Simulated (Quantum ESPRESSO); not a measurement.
**TePb (Fm-3m): phonons by level of theory**

Wanted: the same phonon run on TePb (Fm-3m) at several levels.

Program: Quantum ESPRESSO 7.5. Level of theory: DFT LDA, scalar-relativistic, plane waves, PseudoDojo norm-conserving pseudopotentials. Results are calculated unless marked as measured.

**What experiment says.**

For PbTe, rocksalt (melt-grown single-crystal fragment, about 42 um across, 125 K), “Correlated local dipoles in PbTe” (2017, arxiv:1709.02863) gives, by single-crystal x-ray diffraction: lattice constant a (cubic lattice constant a at 125 K) 6.4397 ± 0.0001 Å.

For PbTe, rock salt (bulk crystal, 300 K), “Lattice Properties of PbX (X = S, Se, Te): Experimental Studies and ab initio Calculations Including Spin-Orbit Effects” (2008, arxiv:0808.3152) quotes earlier work: infrared mode (TO at Gamma) 32 cm⁻¹ [soft, strongly temperature-dependent mode (18 cm-1 at 5 K); room-temperature value not …].

### 1. The structure

It takes space group Fm-3m (No. 225, cubic). Conventional cell: a = 6.462 Å, b = 6.462 Å, c = 6.462 Å, α = 90.00°, β = 90.00°, γ = 90.00°. Nearest to Te lie 6 Pb at 3.23 Å. Nearest to Pb lie 6 Te at 3.23 Å. Farther neighbours and most contacts between anions are not listed.

Coordinates:

```cif
data_structure
_symmetry_space_group_name_H-M 'Fm-3m'
_symmetry_Int_Tables_number 225
_cell_length_a 6.4620
_cell_length_b 6.4620
_cell_length_c 6.4620
_cell_angle_alpha 90.000
_cell_angle_beta 90.000
_cell_angle_gamma 90.000
_cell_volume 269.84
loop_
_atom_site_label
_atom_site_type_symbol
_atom_site_symmetry_multiplicity
_atom_site_Wyckoff_symbol
_atom_site_fract_x
_atom_site_fract_y
_atom_site_fract_z
_atom_site_occupancy
Te1 Te 4 b 0.00000 0.50000 0.00000 1
Pb1 Pb 4 a 0.00000 0.00000 0.00000 1
```

### 2. A probe with smearing

Before anything dear is run, a loose run with smearing shows whether this is a metal and how far the cell is from rest.

File probe.in:

```
&CONTROL
  calculation = 'scf'
  prefix      = 'x'
  outdir      = './tmp'
  pseudo_dir  = './pseudo'
  tprnfor     = .true.
  tstress     = .true.
  verbosity   = 'high'
/
&SYSTEM
  ibrav       = 2
  celldm(1)   = 12.21141022
  nat         = 2
  ntyp        = 2
  ecutwfc     = 82.0
  occupations = 'smearing'
  smearing    = 'gaussian'
  degauss     = 0.01
/
&ELECTRONS
  conv_thr         = 1.0d-07
  mixing_beta      = 0.7
  electron_maxstep = 100
/
ATOMIC_SPECIES
 Te    127.6000  Te.upf
 Pb    207.2000  Pb.upf
ATOMIC_POSITIONS crystal
 Te     0.500000000   0.500000000   0.500000000
 Pb     0.000000000   0.000000000   0.000000000
K_POINTS automatic
 6 6 6 0 0 0
```

On the command line:

```console
$ OMP_NUM_THREADS=1 mpirun -n 4 pw.x -nk 4 -in probe.in > probe.out
```

What it wrote:

```text
[banners, grids, parts of the stress and lines that vanish by symmetry left out]
Program PWSCF v.7.5
     bravais-lattice index     =            2
     lattice parameter (alat)  =      12.2114  a.u.
[...]
kinetic-energy cutoff     =      82.0000  Ry
     charge density cutoff     =     328.0000  Ry
     scf convergence threshold =      1.0E-07
[...]
Exchange-correlation= SLA  PW   NOGX NOGC
                           (   1   4   0   0   0   0   0)
[...]
48 Sym. Ops., with inversion, found
[...]
(     0          1          0      )
                  (     0          0          1      )
[...]
(  0.0000000  1.0000000  0.0000000 )
                  (  0.0000000  0.0000000  1.0000000 )
[...]
(     1          0         -1      )
                  (     0          0         -1      )
[...]
(  0.0000000 -1.0000000  0.0000000 )
[...]
(     0          1         -1      )
                  (     0          1          0      )
[...]
( -1.0000000  0.0000000  0.0000000 )
                  (  0.0000000  1.0000000  0.0000000 )
[...]
number of k points=    16  Gaussian smearing, width (Ry)=  0.0100
[...]
End of self-consistent calculation
[...]
the Fermi energy is     9.0024 ev
!    total energy              =    -349.83945410 Ry
[...]
convergence has been achieved in   6 iterations
[...]
atom    1 type  1   force =     0.00000000    0.00000000    0.00000000
     atom    2 type  2   force =     0.00000000    0.00000000    0.00000000
[...]
Total force =     0.000000     Total SCF correction =     0.000000
[...]
total   stress  (Ry/bohr**3)                   (kbar)     P=      -17.08
[...]
XML data file, charge density, pseudopotentials, collected wavefunctions

   JOB DONE.
```

Run time: 7 s. Hardware: 4 MPI ranks of Arm Neoverse V1, shared host; 26 s of CPU time.

Read from the output:

* volume per atom: 33.73 Å³
* pressure: -1.708 GPa
* gap on the k-mesh: 0.6554 eV

A gap of 0.66 eV opens on this mesh, so the crystal is taken as an insulator; the start stands at -1.7 GPa.

### 3. Relaxation

The relaxation runs at a cutoff a fifth above that of the response, since stress converges more slowly with the basis than frequencies do. Forces and stress are brought to rest with tight thresholds.

File relax.in:

```
&CONTROL
  calculation   = 'vc-relax'
  prefix        = 'x'
  outdir        = './tmp'
  pseudo_dir    = './pseudo'
  tprnfor       = .true.
  tstress       = .true.
  forc_conv_thr = 2.0d-05
  etot_conv_thr = 1.0d-07
  nstep         = 40
/
&SYSTEM
  ibrav       = 2
  celldm(1)   = 12.21141022
  nat         = 2
  ntyp        = 2
  ecutwfc     = 98
  occupations = 'fixed'
  nbnd        = 17
/
&ELECTRONS
  conv_thr         = 1.0d-11
  mixing_beta      = 0.7
  electron_maxstep = 100
/
&IONS
/
&CELL
  press_conv_thr = 0.2
/
ATOMIC_SPECIES
 Te    127.6000  Te.upf
 Pb    207.2000  Pb.upf
ATOMIC_POSITIONS crystal
 Te     0.500000000   0.500000000   0.500000000
 Pb     0.000000000   0.000000000   0.000000000
K_POINTS automatic
 8 8 8 0 0 0
```

On the command line:

```console
$ OMP_NUM_THREADS=1 mpirun -n 4 pw.x -nk 4 -in relax.in > relax.out
```

What it wrote:

```text
[banners, grids, parts of the stress and lines that vanish by symmetry left out]
[banner, memory and clock lines left out]
Program PWSCF v.7.5

[...]
kinetic-energy cutoff     =      98.0000  Ry
     charge density cutoff     =     392.0000  Ry
     scf convergence threshold =      1.0E-11
[...]
energy convergence thresh.=      1.0E-07
     force convergence thresh. =      2.0E-05
     press convergence thresh. =      2.0E-01
     Exchange-correlation= SLA  PW   NOGX NOGC
                           (   1   4   0   0   0   0   0)
[...]
48 Sym. Ops., with inversion, found
[...]
number of k points=    29
[...]
End of self-consistent calculation
[...]
highest occupied, lowest unoccupied level (ev):     8.6749    9.3304
!    total energy              =    -349.83943464 Ry
[...]
convergence has been achieved in  12 iterations
[...]
atom    1 type  1   force =    -0.00000000   -0.00000000   -0.00000000
     atom    2 type  2   force =     0.00000000    0.00000000    0.00000000
     Total force =     0.000000     Total SCF correction =     0.000000
[...]
total   stress  (Ry/bohr**3)                   (kbar)     P=      -17.10
[...]
number of bfgs steps    =   0
[...]
CELL_PARAMETERS (alat= 12.21141022)
[...]
ATOMIC_POSITIONS (crystal)
Te               0.5000000000        0.5000000000        0.5000000000
Pb              -0.0000000000        0.0000000000       -0.0000000000
[...]
New effective cutoffs (rho, wfc):  394.11   98.56
[...]
End of self-consistent calculation
[...]
highest occupied, lowest unoccupied level (ev):     8.8195    9.4576
!    total energy              =    -349.83984621 Ry
[...]
convergence has been achieved in   8 iterations
[...]
atom    1 type  1   force =    -0.00000000   -0.00000000    0.00000000
     atom    2 type  2   force =    -0.00000000   -0.00000000    0.00000000
     Total force =     0.000000     Total SCF correction =     0.000000
[...]
total   stress  (Ry/bohr**3)                   (kbar)     P=      -13.46
[...]
number of bfgs steps    =   1
[...]
CELL_PARAMETERS (alat= 12.21141022)
[...]
ATOMIC_POSITIONS (crystal)
Te               0.5000000000        0.5000000000        0.5000000000
Pb              -0.0000000000        0.0000000000       -0.0000000000
[...]
New effective cutoffs (rho, wfc):  397.58   99.43
[...]
End of self-consistent calculation
[...]
highest occupied, lowest unoccupied level (ev):     9.0402    9.6510
!    total energy              =    -349.84027086 Ry
[...]
convergence has been achieved in  10 iterations
[...]
atom    1 type  1   force =    -0.00000000    0.00000000    0.00000000
     atom    2 type  2   force =     0.00000000   -0.00000000   -0.00000000
     Total force =     0.000000     Total SCF correction =     0.000000
[...]
total   stress  (Ry/bohr**3)                   (kbar)     P=       -7.67
[...]
number of bfgs steps    =   2
[...]
CELL_PARAMETERS (alat= 12.21141022)
[...]
ATOMIC_POSITIONS (crystal)
[...]
New effective cutoffs (rho, wfc):  402.16  100.57
[...]
End of self-consistent calculation
[...]
highest occupied, lowest unoccupied level (ev):     9.3337    9.9073
!    total energy              =    -349.84046051 Ry
[...]
convergence has been achieved in  10 iterations
[...]
atom    1 type  1   force =    -0.00000000   -0.00000000   -0.00000000
     atom    2 type  2   force =     0.00000000    0.00000000    0.00000000
     Total force =     0.000000     Total SCF correction =     0.000000
[...]
total   stress  (Ry/bohr**3)                   (kbar)     P=        0.44
[...]
number of bfgs steps    =   3
[...]
CELL_PARAMETERS (alat= 12.21141022)
[...]
ATOMIC_POSITIONS (crystal)
[...]
New effective cutoffs (rho, wfc):  401.91  100.51
[...]
End of self-consistent calculation
[...]
highest occupied, lowest unoccupied level (ev):     9.3179    9.8935
!    total energy              =    -349.84046109 Ry
[...]
convergence has been achieved in   8 iterations
[...]
atom    1 type  1   force =     0.00000000    0.00000000    0.00000000
     atom    2 type  2   force =    -0.00000000   -0.00000000   -0.00000000
     Total force =     0.000000     Total SCF correction =     0.000000
[...]
total   stress  (Ry/bohr**3)                   (kbar)     P=       -0.01
[...]
number of bfgs steps    =   4
[...]
small trust_radius: resetting bfgs history
[...]
CELL_PARAMETERS (alat= 12.21141022)
[...]
ATOMIC_POSITIONS (crystal)
[...]
New effective cutoffs (rho, wfc):  401.91  100.51
[...]
End of self-consistent calculation
[...]
highest occupied, lowest unoccupied level (ev):     9.3180    9.8936
!    total energy              =    -349.84046109 Ry
[...]
convergence has been achieved in   3 iterations
[...]
atom    1 type  1   force =    -0.00000000   -0.00000000    0.00000000
     atom    2 type  2   force =     0.00000000    0.00000000    0.00000000
     Total force =     0.000000     Total SCF correction =     0.000000
[...]
total   stress  (Ry/bohr**3)                   (kbar)     P=       -0.01
[...]
bfgs converged in   6 scf cycles and   5 bfgs steps
[...]
End of BFGS Geometry Optimization
     Final enthalpy           =    -349.8404610880 Ry
     File ./tmp/x.bfgs deleted, as requested
[...]
CELL_PARAMETERS (alat= 12.21141022)
[...]
ATOMIC_POSITIONS (crystal)
Te               0.5000000000        0.5000000000        0.5000000000
Pb               0.0000000000       -0.0000000000       -0.0000000000
[...]
Final scf calculation at the relaxed structure.
[...]
kinetic-energy cutoff     =      98.0000  Ry
     charge density cutoff     =     392.0000  Ry
     scf convergence threshold =      1.0E-13
[...]
press convergence thresh. =      2.0E-01
     Exchange-correlation= SLA  PW   NOGX NOGC
                           (   1   4   0   0   0   0   0)
[...]
48 Sym. Ops., with inversion, found
[...]
number of k points=    29
[...]
c_bands:  1 eigenvalues not converged
[...]
End of self-consistent calculation
[...]
highest occupied, lowest unoccupied level (ev):     9.3180    9.8936
!    total energy              =    -349.84044839 Ry
[...]
convergence has been achieved in  12 iterations
[...]
atom    1 type  1   force =     0.00000000    0.00000000    0.00000000
     atom    2 type  2   force =     0.00000000    0.00000000    0.00000000
     Total force =     0.000000     Total SCF correction =     0.000000
[...]
total   stress  (Ry/bohr**3)                   (kbar)     P=        0.02
[...]
XML data file, charge density, pseudopotentials, collected wavefunctions
```

Elapsed: 2.3 min, on 4 MPI ranks.

Relaxation path:

| step | energy less that of the first step (eV) | largest force (eV/Å) | pressure (GPa) | volume (Å³) |
| --- | --- | --- | --- | --- |
| 1 | 0.0000 | 0.0000 | -1.71 | 67.46 |
| 2 | -0.0056 | 0.0000 | -1.35 | 66.87 |
| 3 | -0.0114 | 0.0000 | -0.77 | 66.00 |
| 4 | -0.0140 | 0.0000 | 0.04 | 64.88 |
| 5 | -0.0140 | 0.0000 | 0.00 | 64.94 |
| 6 | -0.0140 | 0.0000 | 0.00 | 64.94 |
| 7 | -0.0138 | 0.0000 | 0.00 | 64.94 |

| conventional cell, symmetrised | before | after | change |
| --- | --- | --- | --- |
| a (Å) | 6.462 | 6.380 | -1.3 % |
| b (Å) | 6.462 | 6.380 | -1.3 % |
| c (Å) | 6.462 | 6.380 | -1.3 % |
| volume (Å³/atom) | 33.73 | 32.47 | -3.7 % |

Final coordinates:

```cif
data_structure
_symmetry_space_group_name_H-M 'P 1'
_symmetry_Int_Tables_number 1
_cell_length_a 4.5116
_cell_length_b 4.5116
_cell_length_c 4.5116
_cell_angle_alpha 60.000
_cell_angle_beta 60.000
_cell_angle_gamma 60.000
_cell_volume 64.94
loop_
_atom_site_label
_atom_site_type_symbol
_atom_site_fract_x
_atom_site_fract_y
_atom_site_fract_z
_atom_site_occupancy
Te1 Te 0.50000 0.50000 0.50000 1
Pb2 Pb 0.00000 0.00000 0.00000 1
```

The last row of the table of steps is pw.x's closing run on a basis chosen anew for the final cell, so its energy can jump.

This step gave:

```
volume per atom   : 32.47 Å³
pressure          : 0.002 GPa
gap on the k-mesh : 0.5756 eV
```

The volume changes by -3.7 % from the cell with which this run began.

### 4. Self-consistent run for the response

Perturbation theory inherits every error of the wavefunctions, so the threshold is set near the limit of the arithmetic. With a gap, occupations are fixed, which also allows the response to an electric field.

File scf.in:

```
&CONTROL
  calculation = 'scf'
  prefix      = 'x'
  outdir      = './tmp'
  pseudo_dir  = './pseudo'
  tprnfor     = .true.
  tstress     = .true.
/
&SYSTEM
  ibrav       = 2
  celldm(1)   = 12.05717781
  nat         = 2
  ntyp        = 2
  ecutwfc     = 82.0
  occupations = 'fixed'
  nbnd        = 17
/
&ELECTRONS
  conv_thr         = 1.0d-12
  mixing_beta      = 0.7
  electron_maxstep = 100
/
ATOMIC_SPECIES
 Te    127.6000  Te.upf
 Pb    207.2000  Pb.upf
ATOMIC_POSITIONS crystal
 Te     0.500000000   0.500000000   0.500000000
 Pb     0.000000000   0.000000000   0.000000000
K_POINTS automatic
 8 8 8 0 0 0
```

On the command line:

```console
$ OMP_NUM_THREADS=1 mpirun -n 4 pw.x -nk 4 -in scf.in > scf.out
```

What it wrote:

```text
[banners, grids, parts of the stress and lines that vanish by symmetry left out]
[banner, memory and clock lines left out]
Program PWSCF v.7.5

[...]
kinetic-energy cutoff     =      82.0000  Ry
     charge density cutoff     =     328.0000  Ry
     scf convergence threshold =      1.0E-12
[...]
Exchange-correlation= SLA  PW   NOGX NOGC
                           (   1   4   0   0   0   0   0)
[...]
48 Sym. Ops., with inversion, found
[...]
number of k points=    29
[...]
End of self-consistent calculation
[...]
highest occupied, lowest unoccupied level (ev):     9.3181    9.8936
!    total energy              =    -349.84038354 Ry
[...]
convergence has been achieved in  12 iterations
[...]
atom    1 type  1   force =     0.00000000    0.00000000    0.00000000
     atom    2 type  2   force =     0.00000000    0.00000000    0.00000000
     Total force =     0.000000     Total SCF correction =     0.000000
[...]
total   stress  (Ry/bohr**3)                   (kbar)     P=       -0.03
[...]
XML data file, charge density, pseudopotentials, collected wavefunctions
```

It took 19 s on 4 MPI ranks.

Read from the output:

```
pressure          : -0.003000 GPa
gap on the k-mesh : 0.5755 eV
```

The cell stands at -0.0030 GPa, close enough for phonons.

[end of part 1 of 6]

[Host names and launcher messages were left out of these logs when they were recorded.]

[Logs are printed without paths, hosts, clocks, repeated set-up lines and the standing remarks that a program may print on its own settings, such as how far it seeks lower states.]

[Hosts, paths, dates, database ids (printed as entryN), source tags and the programs' standing remarks are cut or masked in the printed files.]
